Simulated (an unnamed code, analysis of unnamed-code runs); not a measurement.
# Reproducing a measured vacancy formation: monovacancy in Cu

How near does this set-up come to the measured vacancy formation? Subject: monovacancy in Cu. Set-up: PBE, 32-site cell, PBE lattice, 420 eV, k: the zone centre alone. The model is a cell of 32 host atoms with 1 Cu taken out. The formation energy is the energy of the cell with the vacancy less that of the same number of atoms in the perfect cell.

What was measured. Vacancy formation energy: 1.28 eV (quoted in “Nonuniversal structure of point defects in face-centered cubic metals”, 2021, Pui-Wai Ma and S. L. Dudarev, quoting earlier work (1991)). Vacancy formation energy: 1.19 eV (quoted in “Vacancy-formation energies for fcc and bcc transition metals”, 1995, T. Korhonen, M. J. Puska, R. M. Nieminen, quoting earlier work (1992)). The calculation is set beside it at the end.

Program: the unnamed code. Level of theory: plane-wave PAW DFT, PBE; relaxation of all atoms of a defect supercell. Results are calculated unless marked as measured.

### 1. Starting point

The cell holds 31 atoms: 31 Cu. Cell: a = 7.262 Å, b = 7.262 Å, c = 7.262 Å, α = 90.0°, β = 90.0°, γ = 90.0°. It derives from Cu (space group Fm-3m). Nearest the centre at fractional (0.500, 0.500, 0.500): Cu16 at 2.57 Å, Cu15 at 2.57 Å, Cu30 at 2.57 Å, Cu29 at 2.57 Å, Cu31 at 2.57 Å, Cu27 at 2.57 Å, Cu22 at 2.57 Å, Cu24 at 2.57 Å.

The host's primitive cell comes from a first run (plane-wave PAW DFT, PBE; relaxation of the host's cell and atoms): vectors of 2.567, 2.567 and 2.567 Å. That is 11.97 Å³ an atom, 1.3 % over the diffraction cell's volume. The supercell is built on it.

### 2. Relaxation, charge 0

Every later number rests on the structure around the defect, so the atoms are relaxed at the host's lattice first.

Contents of relax/input.yaml:

```yaml
relax:
  f_tol: 0.02
  max_steps: 80
  escape_saddle: false
crystal:
  lattice:
    - [7.26165903, 0.0, 0.0]
    - [0.0, 7.26165903, 0.0]
    - [0.0, 0.0, 7.26165903]
  atoms:
    - { symbol: Cu, position: [0.0, 0.0, 0.0] }
    - { symbol: Cu, position: [0.0, 0.25, 0.25] }
    - { symbol: Cu, position: [0.25, 0.0, 0.25] }
    - { symbol: Cu, position: [0.25, 0.25, 0.0] }
    - { symbol: Cu, position: [0.0, 0.0, 0.5] }
    - { symbol: Cu, position: [0.0, 0.25, 0.75] }
    - { symbol: Cu, position: [0.25, 0.0, 0.75] }
    - { symbol: Cu, position: [0.25, 0.25, 0.5] }
    - { symbol: Cu, position: [0.0, 0.5, 0.0] }
    - { symbol: Cu, position: [0.0, 0.75, 0.25] }
    - { symbol: Cu, position: [0.25, 0.5, 0.25] }
    - { symbol: Cu, position: [0.25, 0.75, 0.0] }
    - { symbol: Cu, position: [0.0, 0.5, 0.5] }
    - { symbol: Cu, position: [0.0, 0.75, 0.75] }
    - { symbol: Cu, position: [0.25, 0.5, 0.75] }
    - { symbol: Cu, position: [0.25, 0.75, 0.5] }
    - { symbol: Cu, position: [0.5, 0.0, 0.0] }
    - { symbol: Cu, position: [0.5, 0.25, 0.25] }
    - { symbol: Cu, position: [0.75, 0.0, 0.25] }
    - { symbol: Cu, position: [0.75, 0.25, 0.0] }
    - { symbol: Cu, position: [0.5, 0.0, 0.5] }
    - { symbol: Cu, position: [0.5, 0.25, 0.75] }
    - { symbol: Cu, position: [0.75, 0.0, 0.75] }
    - { symbol: Cu, position: [0.75, 0.25, 0.5] }
    - { symbol: Cu, position: [0.5, 0.5, 0.0] }
    - { symbol: Cu, position: [0.5, 0.75, 0.25] }
    - { symbol: Cu, position: [0.75, 0.5, 0.25] }
    - { symbol: Cu, position: [0.75, 0.75, 0.0] }
    - { symbol: Cu, position: [0.5, 0.75, 0.75] }
    - { symbol: Cu, position: [0.75, 0.5, 0.75] }
    - { symbol: Cu, position: [0.75, 0.75, 0.5] }
basis:
  ecutwfc: 420
  xc_grid: 2
hamiltonian:
  xc: pbe
kpoints:
  mp_grid: { grid: [1, 1, 1] }
scf:
  occupations: { method: methfessel_paxton, width: 0.1 }
  max_iter: 100
output:
  forces: true
checkpoint:
  write: "../relax.run"
  compress: false
  write_wavefunctions: true
  write_every: 100000
```

On the command line:

```bash
$ dft run input.yaml --threads 2 --pin off --max-ram 3768MiB --backend cpu --events-out ev --progress --plain --runs-dir out
```

Numbers of over 12 decimals in the logs are rounded to 6 here.

The log of the run:

```text
[... repeated set-up lines and file paths are left out, and long positions are rounded to six places ...]
Engine: dft, x86_64-unknown-linux-gnu
Pseudopotentials: kind: paw
Pseudopotential: Cu, paw, valence charge 19, recommended cutoff 420 eV (normal), Cu.paw
Functional definition: PBE
  parameter kappa = 0.804
  parameter beta = 0.066725
  exchange = pbe_x(kappa = kappa, mu = beta*pi^2/3)
  correlation = pbe_c(beta = beta)
Crystal: 31 atoms, lattice volume = 382.920 Å³
Basis set: ecut = 420 eV, 7497 PW (Γ), exchange–correlation on 100×100×100 points (8 copies of the dense FFT grid, shifted against one another)
Bands: 354, of which v1, the nominal top of the filled ones, is band 295 counted from 1 (294 counted from 0)
Symmetry: 48 space group operations
Space group: Pm-3m (ITA 221), of the structure as read, at distance tolerance 7.3e-5 Å
k-points: 1
Non-local potential: Cu, projectors of the file, l = 0: 3, l = 1: 2, l = 2: 3, l = 3: 1
PAW form: soft (Blöchl's): semilocal exchange-correlation on the pseudo side does not see the compensation charge
PAW one-centre angular grid: Cu, 590 points (default); XC on 64 Gauss nodes
Initial density: superposition of atomic densities (neutral atoms: chi_scale 0, normalization atom), corrected by the library's trained network
Initial wavefunctions: pseudopotential atomic-orbital guess
Functional: x = pbe(κ = 0.804, μ = 0.219515), c = pbe(β = 0.066725)
SCF iter   1: F=—  HF=-205373.732642 eV  |F-HF|=—  |Δ(HF+E_count)|=         —  Δρ=3.56e-2  dr2=4.11e0  ethr=1.77e-3  ⟨swp⟩=6.0  Hψ=1319  notcnv=0
preconditioner: auto → LDOS  [insulator: Δε(μ)=0.079 eV  Ē_g=9.711 eV  σ=0.100 eV  W_gap=0.61  n_scr=170 (ndim 8)  ℏωp=35.0 eV  f_vac=0.016  D(μ)=92.91/eV (n_scr^D=1862)  ε∞_Penn≈14.0  β→1.0]
SCF iter   2: F=—  HF=-205374.040958 eV  |F-HF|=—  |Δ(HF+E_count)|=   3.08e-1  S|Δr|=    0.00e0  Δρ=4.27e-2  dr2=4.13e0  ethr=6.97e-4  ⟨swp⟩=3.0  Hψ=590  notcnv=0  defer=45
SCF iter   3: F=—  HF=-205373.324654 eV  |F-HF|=—  |Δ(HF+E_count)|=   7.16e-1  S|Δr|=    0.00e0  Δρ=1.71e-2  dr2=9.96e-1  ethr=6.97e-4  ⟨swp⟩=2.0  Hψ=483  notcnv=0  defer=45
SCF iter   4: F=—  HF=-205373.354664 eV  |F-HF|=—  |Δ(HF+E_count)|=   3.00e-2  S|Δr|=    0.00e0  Δρ=1.84e-2  dr2=1.30e0  ethr=1.69e-4  ⟨swp⟩=2.0  Hψ=521  notcnv=0  defer=45
SCF iter   5: F=—  HF=-205373.304260 eV  |F-HF|=—  |Δ(HF+E_count)|=   5.04e-2  S|Δr|=    0.00e0  Δρ=1.25e-2  dr2=6.58e-1  ethr=1.69e-4  ⟨swp⟩=1.0  Hψ=309  notcnv=0  defer=45
SCF iter   6: F=—  HF=-205373.290958 eV  |F-HF|=—  |Δ(HF+E_count)|=   1.33e-2  S|Δr|=    0.00e0  Δρ=8.54e-3  dr2=2.46e-1  ethr=1.12e-4  ⟨swp⟩=1.0  Hψ=309  notcnv=0  defer=45
SCF iter   7: F=—  HF=-205373.277152 eV  |F-HF|=—  |Δ(HF+E_count)|=   1.38e-2  S|Δr|=    0.00e0  Δρ=6.97e-3  dr2=1.40e-1  ethr=4.17e-5  ⟨swp⟩=2.0  Hψ=447  notcnv=0  defer=45
SCF iter   8: F=—  HF=-205373.277957 eV  |F-HF|=—  |Δ(HF+E_count)|=   8.05e-4  S|Δr|=    0.00e0  Δρ=4.22e-3  dr2=7.36e-2  ethr=2.38e-5  ⟨swp⟩=1.0  Hψ=408  notcnv=0  defer=45
SCF iter   9: F=—  HF=-205373.277745 eV  |F-HF|=—  |Δ(HF+E_count)|=   2.12e-4  S|Δr|=    0.00e0  Δρ=3.27e-3  dr2=4.91e-2  ethr=1.25e-5  ⟨swp⟩=1.0  Hψ=309  notcnv=0  defer=45
SCF iter  10: F=—  HF=-205373.276422 eV  |F-HF|=—  |Δ(HF+E_count)|=   1.32e-3  S|Δr|=    0.00e0  Δρ=2.20e-3  dr2=2.20e-2  ethr=8.34e-6  ⟨swp⟩=1.0  Hψ=309  notcnv=0  defer=45
SCF iter  11: F=—  HF=-205373.275691 eV  |F-HF|=—  |Δ(HF+E_count)|=   7.31e-4  S|Δr|=    0.00e0  Δρ=1.78e-3  dr2=1.22e-2  ethr=3.73e-6  ⟨swp⟩=1.0  Hψ=309  notcnv=0  defer=45
SCF iter  12: F=—  HF=-205373.275293 eV  |F-HF|=—  |Δ(HF+E_count)|=   3.97e-4  S|Δr|=    0.00e0  Δρ=1.40e-3  dr2=7.51e-3  ethr=2.07e-6  ⟨swp⟩=1.0  Hψ=309  notcnv=0  defer=45
SCF iter  13: F=—  HF=-205373.275069 eV  |F-HF|=—  |Δ(HF+E_count)|=   2.24e-4  S|Δr|=    0.00e0  Δρ=1.19e-3  dr2=4.70e-3  ethr=1.27e-6  ⟨swp⟩=1.0  Hψ=309  notcnv=0  defer=45
SCF iter  14: F=—  HF=-205373.274879 eV  |F-HF|=—  |Δ(HF+E_count)|=   1.90e-4  S|Δr|=    0.00e0  Δρ=6.64e-4  dr2=1.43e-3  ethr=7.98e-7  ⟨swp⟩=1.0  Hψ=309  notcnv=0  defer=45
SCF iter  15: F=—  HF=-205373.274997 eV  |F-HF|=—  |Δ(HF+E_count)|=   1.18e-4  S|Δr|=    0.00e0  Δρ=6.53e-4  dr2=1.39e-3  ethr=2.43e-7  ⟨swp⟩=2.0  Hψ=310  notcnv=0  defer=45
SCF iter  16: F=—  HF=-205373.274988 eV  |F-HF|=—  |Δ(HF+E_count)|=   9.44e-6  S|Δr|=    0.00e0  Δρ=4.55e-4  dr2=7.89e-4  ethr=2.35e-7  ⟨swp⟩=1.0  Hψ=309  notcnv=0  defer=45
SCF iter  17: F=—  HF=-205373.274966 eV  |F-HF|=—  |Δ(HF+E_count)|=   2.12e-5  S|Δr|=    0.00e0  Δρ=3.66e-4  dr2=5.29e-4  ethr=1.34e-7  ⟨swp⟩=1.0  Hψ=309  notcnv=0  defer=45
SCF iter  18: F=—  HF=-205373.274975 eV  |F-HF|=—  |Δ(HF+E_count)|=   8.77e-6  S|Δr|=    0.00e0  Δρ=3.14e-4  dr2=4.20e-4  ethr=8.99e-8  ⟨swp⟩=2.0  Hψ=354  notcnv=0  defer=45
SCF iter  19: F=—  HF=-205373.274932 eV  |F-HF|=—  |Δ(HF+E_count)|=   4.30e-5  S|Δr|=    0.00e0  Δρ=1.35e-4  dr2=5.34e-5  ethr=7.13e-8  ⟨swp⟩=1.0  Hψ=309  notcnv=0  defer=45
SCF iter  20: F=—  HF=-205373.274939 eV  |F-HF|=—  |Δ(HF+E_count)|=   6.62e-6  S|Δr|=    0.00e0  Δρ=7.24e-5  dr2=1.79e-5  ethr=9.07e-9  ⟨swp⟩=3.0  Hψ=578  notcnv=0  defer=45
SCF iter  21: F=—  HF=-205373.274941 eV  |F-HF|=—  |Δ(HF+E_count)|=   2.62e-6  S|Δr|=    0.00e0  Δρ=7.55e-5  dr2=1.67e-5  ethr=1.70e-9  ⟨swp⟩=6.0  Hψ=1362  notcnv=0
SCF iter  22: F=-205373.274933 eV  HF=-205373.274942 eV  |F-HF|=8.04e-6  |Δ(HF+E_count)|=   2.28e-7  S|Δr|=    0.00e0  Δρ=4.84e-5  dr2=8.25e-6  ethr=1.70e-9  ⟨swp⟩=3.0  Hψ=866  notcnv=0
SCF 1 converged in 22 iterations: F = -205373.274933 eV  dr2 = 8.25e-6
  greatest PAW one-centre occupation: 1.000 electrons in one spin orbital (limit 2), on the Cu atom at site 0 (counted from 0), in its partial waves of l = 0
relax step   1: F+E_penalty+E_count = -205373.27493349 eV  Δ(F+E_penalty+E_count) = +0.000e0 eV  max|allowed force component| = 1.363e-1 eV/Å  Δτ_max = 0.0000 Å  (22 SCF iters, dr2 threshold 1.00e-5 eV, accepted)
[... the SCF cycles and remarks between the steps are left out from here to the last step ...]
relax step   2: F+E_penalty+E_count = -205373.29312236 eV  Δ(F+E_penalty+E_count) = -1.819e-2 eV  max|allowed force component| = 7.967e-2 eV/Å  Δτ_max = 0.0073 Å  (17 SCF iters, dr2 threshold 1.16e-6 eV, accepted)
SCF iter   1: F=—  HF=-205373.306411 eV  |F-HF|=—  |Δ(HF+E_count)|=         —  Δρ=3.24e-3  dr2=2.82e-2  ethr=4.67e-5  ⟨swp⟩=5.0  Hψ=856  notcnv=0  defer=37
SCF iter   2: F=—  HF=-205373.304342 eV  |F-HF|=—  |Δ(HF+E_count)|=   2.07e-3  S|Δr|=    0.00e0  Δρ=1.67e-3  dr2=6.25e-3  ethr=4.80e-6  ⟨swp⟩=3.0  Hψ=720  notcnv=0  defer=40
[...]
SCF iter   9: F=—  HF=-205373.302945 eV  |F-HF|=—  |Δ(HF+E_count)|=   1.60e-5  S|Δr|=    0.00e0  Δρ=1.50e-4  dr2=9.97e-5  ethr=3.89e-8  ⟨swp⟩=2.0  Hψ=310  notcnv=0  defer=40
SCF iter  10: F=—  HF=-205373.302957 eV  |F-HF|=—  |Δ(HF+E_count)|=   1.19e-5  S|Δr|=    0.00e0  Δρ=1.61e-4  dr2=9.50e-5  ethr=1.69e-8  ⟨swp⟩=1.0  Hψ=309  notcnv=0  defer=40
SCF iter  11: F=—  HF=-205373.302955 eV  |F-HF|=—  |Δ(HF+E_count)|=   2.68e-6  S|Δr|=    0.00e0  Δρ=1.42e-4  dr2=7.44e-5  ethr=1.61e-8  ⟨swp⟩=1.0  Hψ=309  notcnv=0  defer=40
SCF iter  12: F=—  HF=-205373.302952 eV  |F-HF|=—  |Δ(HF+E_count)|=   2.18e-6  S|Δr|=    0.00e0  Δρ=1.16e-4  dr2=5.07e-5  ethr=1.26e-8  ⟨swp⟩=1.0  Hψ=309  notcnv=0  defer=40
SCF iter  13: F=—  HF=-205373.302950 eV  |F-HF|=—  |Δ(HF+E_count)|=   2.81e-6  S|Δr|=    0.00e0  Δρ=6.39e-5  dr2=1.43e-5  ethr=8.60e-9  ⟨swp⟩=1.0  Hψ=309  notcnv=0  defer=40
SCF iter  14: F=—  HF=-205373.302949 eV  |F-HF|=—  |Δ(HF+E_count)|=   5.98e-7  S|Δr|=    0.00e0  Δρ=4.43e-5  dr2=6.10e-6  ethr=2.42e-9  ⟨swp⟩=1.0  Hψ=309  notcnv=0  defer=40
SCF iter  15: F=—  HF=-205373.302950 eV  |F-HF|=—  |Δ(HF+E_count)|=   5.17e-7  S|Δr|=    0.00e0  Δρ=3.52e-5  dr2=4.19e-6  ethr=1.04e-9  ⟨swp⟩=1.0  Hψ=309  notcnv=0  defer=40
SCF iter  16: F=—  HF=-205373.302950 eV  |F-HF|=—  |Δ(HF+E_count)|=   1.26e-7  S|Δr|=    0.00e0  Δρ=2.96e-5  dr2=3.31e-6  ethr=7.11e-10  ⟨swp⟩=1.0  Hψ=309  notcnv=0  defer=40
SCF iter  17: F=—  HF=-205373.302950 eV  |F-HF|=—  |Δ(HF+E_count)|=   1.00e-7  S|Δr|=    0.00e0  Δρ=2.26e-5  dr2=2.05e-6  ethr=5.61e-10  ⟨swp⟩=1.0  Hψ=309  notcnv=0  defer=40
SCF iter  18: F=—  HF=-205373.302949 eV  |F-HF|=—  |Δ(HF+E_count)|=   1.76e-7  S|Δr|=    0.00e0  Δρ=1.59e-5  dr2=1.09e-6  ethr=3.48e-10  ⟨swp⟩=1.0  Hψ=309  notcnv=0  defer=40
SCF iter  19: F=—  HF=-205373.302949 eV  |F-HF|=—  |Δ(HF+E_count)|=   6.53e-8  S|Δr|=    0.00e0  Δρ=9.96e-6  dr2=3.37e-7  ethr=1.86e-10  ⟨swp⟩=1.0  Hψ=309  notcnv=0  defer=40
SCF iter  20: F=-205373.302949 eV  HF=-205373.302949 eV  |F-HF|=4.63e-8  |Δ(HF+E_count)|=   2.14e-8  S|Δr|=    0.00e0  Δρ=5.51e-6  dr2=8.56e-8  ethr=1.70e-11  ⟨swp⟩=4.0  Hψ=1255  notcnv=0
SCF 3 converged in 20 iterations: F = -205373.302949 eV  dr2 = 8.56e-8
relax step   3: F+E_penalty+E_count = -205373.30294936 eV  Δ(F+E_penalty+E_count) = -9.827e-3 eV  max|allowed force component| = 1.332e-3 eV/Å  Δτ_max = 0.0100 Å  (20 SCF iters, accepted)
NSCF: frozen V_eff on 1 k-points
the band table was solved once a step of the walk had ended and its energy, with any forces and stress, was formed, with the checks that follow a solve (1074 applications of the Hamiltonian). They found nothing against the state; [...]
SCF converged after 20 iterations
Stability not checked: this state was not tested for a lower state beside it, because cold or Methfessel-Paxton smearing, or corrected tetrahedra, fill the levels in a way that the test cannot read (fill_not_monotonic; see scf.lower_state_search)
Free energy (F): -205373.302949 eV
Harris-Foulkes:  -205373.302949 eV  (|F-HF|=4.63e-8)
Internal energy: -205373.111537 eV  (E = F + TS)
E sigma→0 (E₀):  -205373.255096 eV
Entropy (-TS):   -0.191412 eV (-6.175 meV/atom)
Fermi energy:    15.371628 eV
--- Per-component energies (eV) ---
  E_band       = -11759.631837
  E_kinetic    = 9266.791005
  E_local      = -130408.075936  (includes V_loc(G=0)·N_el)
  E_nonlocal   = 12021.402511
  E_hartree    = 57417.085490
  E_xc         = -2772.868085
  E_vxc        = -3577.972878  (∫ρ·V_xc dr)
  E_paw        = -51489.506658  (= ΣΔE_a)
  E_vpaw       = -13895.959431  (= ΣTr[D̂ρ^β])
  E_aug_tail   = 0.007708  (compensation charges beyond the density's cutoff)
  E_ewald      = -99407.947573
  E_smearing   = -0.191412  (= −TS)
  E_closure    = 0.000000  (closes the sum)
  Σ components = -205373.302949   (vs F -205373.302949, Δ=0.00e0)
--- Forces (eV/Å), atoms counted from 1 ---
  atom   1  Cu    -0.00000000    -0.00000000    -0.00000000
  atom   2  Cu    -0.00000000    -0.00079845    -0.00079845
  atom   3  Cu    -0.00079845     0.00000000    -0.00079845
  atom   4  Cu    -0.00079845    -0.00079845    -0.00000000
  atom   5  Cu     0.00000000     0.00000000     0.00000000
  atom   6  Cu    -0.00000000    -0.00079845     0.00079845
  atom   7  Cu    -0.00079845    -0.00000000     0.00079845
  atom   8  Cu     0.00133215     0.00133215     0.00000000
  atom   9  Cu     0.00000000     0.00000000     0.00000000
  atom  10  Cu     0.00000000     0.00079845    -0.00079845
  atom  11  Cu     0.00133215     0.00000000     0.00133215
  atom  12  Cu    -0.00079845     0.00079845     0.00000000
  atom  13  Cu     0.00000000     0.00000000     0.00000000
  atom  14  Cu     0.00000000     0.00079845     0.00079845
  atom  15  Cu     0.00133215    -0.00000000    -0.00133215
  atom  16  Cu     0.00133215    -0.00133215     0.00000000
  atom  17  Cu    -0.00000000    -0.00000000     0.00000000
  atom  18  Cu     0.00000000     0.00133215     0.00133215
  atom  19  Cu     0.00079845    -0.00000000    -0.00079845
  atom  20  Cu     0.00079845    -0.00079845     0.00000000
  atom  21  Cu    -0.00000000     0.00000000     0.00000000
  atom  22  Cu     0.00000000     0.00133215    -0.00133215
  atom  23  Cu     0.00079845    -0.00000000     0.00079845
  atom  24  Cu    -0.00133215     0.00133215     0.00000000
  atom  25  Cu    -0.00000000    -0.00000000    -0.00000000
  atom  26  Cu     0.00000000    -0.00133215     0.00133215
  atom  27  Cu    -0.00133215    -0.00000000     0.00133215
  atom  28  Cu     0.00079845     0.00079845     0.00000000
  atom  29  Cu     0.00000000    -0.00133215    -0.00133215
  atom  30  Cu    -0.00133215    -0.00000000    -0.00133215
  atom  31  Cu    -0.00133215    -0.00133215     0.00000000
  max |Σ_I F_I| component: 1.08e-18 eV/Å
--- Band table (eV) ---
  k-point 0: bands = ["-97.0014", "-96.9990", "-96.9990", "-96.9990", [... 346 left out ...] "26.5983", "26.6054", "26.6054", "26.6054"]
--- Relaxed structure (3 steps of the walk, 3 accepted, 0 SCFs on fresh bases) ---
  F+E_penalty+E_count = -205373.30294936 eV   max|allowed force component| = 1.332e-3 eV/Å
  atoms:
    - { symbol: Cu, position: [-1.2907660100443089e-19, 0, 0] }
    - { symbol: Cu, position: [-1.2907660100443089e-19, 0.251689, 0.251689] }
    - { symbol: Cu, position: [0.251689, 0, 0.251689] }
    - { symbol: Cu, position: [0.251689, 0.251689, 0] }
    - { symbol: Cu, position: [-1.2907660100443094e-19, 0, 0.5] }
    - { symbol: Cu, position: [-1.2907660100443089e-19, 0.251689, 0.748311] }
    - { symbol: Cu, position: [0.251689, 0, 0.748311] }
    - { symbol: Cu, position: [0.248875, 0.248875, 0.5] }
    - { symbol: Cu, position: [-1.2907660100443096e-19, 0.5, 0] }
    - { symbol: Cu, position: [-1.2907660100443086e-19, 0.748311, 0.251689] }
    - { symbol: Cu, position: [0.248875, 0.5, 0.248875] }
    - { symbol: Cu, position: [0.251689, 0.748311, 0] }
    - { symbol: Cu, position: [-1.2907660100443096e-19, 0.5, 0.5] }
    - { symbol: Cu, position: [-1.290766010044309e-19, 0.748311, 0.748311] }
    - { symbol: Cu, position: [0.248875, 0.5, 0.751125] }
    - { symbol: Cu, position: [0.248875, 0.751125, 0.5] }
    - { symbol: Cu, position: [0.5, 0, 0] }
    - { symbol: Cu, position: [0.5, 0.248875, 0.248875] }
    - { symbol: Cu, position: [0.748311, 0, 0.251689] }
    - { symbol: Cu, position: [0.748311, 0.251689, 0] }
    - { symbol: Cu, position: [0.5, 0, 0.5] }
    - { symbol: Cu, position: [0.5, 0.248875, 0.751125] }
    - { symbol: Cu, position: [0.748311, 0, 0.748311] }
    - { symbol: Cu, position: [0.751125, 0.248875, 0.5] }
    - { symbol: Cu, position: [0.5, 0.5, 0] }
    - { symbol: Cu, position: [0.5, 0.751125, 0.248875] }
    - { symbol: Cu, position: [0.751125, 0.5, 0.248875] }
    - { symbol: Cu, position: [0.748311, 0.748311, 0] }
    - { symbol: Cu, position: [0.5, 0.751125, 0.751125] }
    - { symbol: Cu, position: [0.751125, 0.5, 0.751125] }
    - { symbol: Cu, position: [0.751125, 0.751125, 0.5] }
```

Wall time 19 s (2 threads of Intel Xeon Platinum 8559C (Emerald Rapids), shared host); peak memory 0.82 GiB.

The run converged, but on settings that a careful run would not use, so its numbers are not the defect's.

### 3. Defect-free supercell

The perfect cell gives the energy of an atom in the crystal.

This step: plane-wave PAW DFT, PBE; single point of the defect-free supercell.

System of this step: The structure is cubic, space group Fm-3m (No. 225). The conventional cell has a = 3.631 Å, b = 3.631 Å, c = 3.631 Å, α = 90.00°, β = 90.00°, γ = 90.00°. Nearest to Cu lie 12 Cu at 2.57 Å.

Contents of host/input.yaml:

```yaml
crystal:
  lattice:
    - [7.2616590263, 0.0, 0.0]
    - [0.0, 7.2616590263, 0.0]
    - [0.0, 0.0, 7.2616590263]
  atoms:
    - { symbol: Cu, position: [0.0, 0.0, 0.0] }
    - { symbol: Cu, position: [0.0, 0.25, 0.25] }
    - { symbol: Cu, position: [0.25, 0.0, 0.25] }
    - { symbol: Cu, position: [0.25, 0.25, 0.0] }
    - { symbol: Cu, position: [0.0, 0.0, 0.5] }
    - { symbol: Cu, position: [0.0, 0.25, 0.75] }
    - { symbol: Cu, position: [0.25, 0.0, 0.75] }
    - { symbol: Cu, position: [0.25, 0.25, 0.5] }
[... 18 atom lines left out ...]
    - { symbol: Cu, position: [0.75, 0.5, 0.25] }
    - { symbol: Cu, position: [0.75, 0.75, 0.0] }
    - { symbol: Cu, position: [0.5, 0.5, 0.5] }
    - { symbol: Cu, position: [0.5, 0.75, 0.75] }
    - { symbol: Cu, position: [0.75, 0.5, 0.75] }
    - { symbol: Cu, position: [0.75, 0.75, 0.5] }
basis:
  ecutwfc: 420
  xc_grid: 2
hamiltonian:
  xc: pbe
kpoints:
  mp_grid: { grid: [1, 1, 1] }
scf:
  occupations: { method: methfessel_paxton, width: 0.1 }
  max_iter: 100
output:
  forces: true
```

The log of the run:

```text
[...]
Crystal: 32 atoms, lattice volume = 382.920 Å³
Basis set: ecut = 420 eV, 7497 PW (Γ), exchange–correlation on 100×100×100 points (8 copies of the dense FFT grid, shifted against one another)
Bands: 336, of which v1, the nominal top of the filled ones, is band 304 counted from 1 (303 counted from 0)
Symmetry: 1536 space group operations
[...]
k-points: 1
[...]
SCF iter   1: F=—  HF=-211999.829965 eV  |F-HF|=—  |Δ(HF+E_count)|=         —  Δρ=2.22e-2  dr2=1.20e0  ethr=1.77e-3  ⟨swp⟩=4.0  Hψ=912  notcnv=0  defer=3
[...]
SCF iter   8: F=-211999.588398 eV  HF=-211999.588398 eV  |F-HF|=3.17e-9  |Δ(HF+E_count)|=   4.60e-9  S|Δr|=    0.00e0  Δρ=1.45e-6  dr2=2.67e-9  ethr=6.30e-11  ⟨swp⟩=7.0  Hψ=1487  notcnv=0
SCF 1 converged in 8 iterations: F = -211999.588398 eV  dr2 = 2.67e-9
[...]
SCF converged after 8 iterations
[...]
Free energy (F): -211999.588398 eV
[...]
Internal energy: -211999.259758 eV  (E = F + TS)
E sigma→0 (E₀):  -211999.506238 eV
Entropy (-TS):   -0.328640 eV (-10.270 meV/atom)
Fermi energy:    16.016577 eV
Step filling:    the computed levels leave a gap of 0.0000 eV = 0.0 smearing widths at the electron count; [...]
[...]
```

It took 3.3 s on 2 threads; peak memory 0.7 GiB; 6 s of CPU time.

In the SCF lines HF is the Harris–Foulkes energy and dr2 the Hartree energy of the density residual, in eV; the loop may stop once dr2 is under the threshold and the program's other checks hold. Hψ counts applications of the Hamiltonian.

The run converged, but on settings that a careful run would not use, so its numbers are not the defect's.

### 4. Outcome

This set-up is not sound: one k-point for a small metallic cell. For the record: Vacancy formation energy: computed 1.27 eV, measured 1.28 eV and 1.19 eV; within the quoted range.

[Logs are printed without paths, hosts, clocks, repeated set-up lines and the standing remarks that a program may print on its own settings, such as how far it seeks lower states.]

[Hosts, paths, dates, database ids (printed as entryN), source tags and the programs' standing remarks are cut or masked in the printed files.]

[For some hosts the program warned that the k-mesh of the response run may be too coarse for force constants and the static dielectric constant; such warnings are not shown here.]
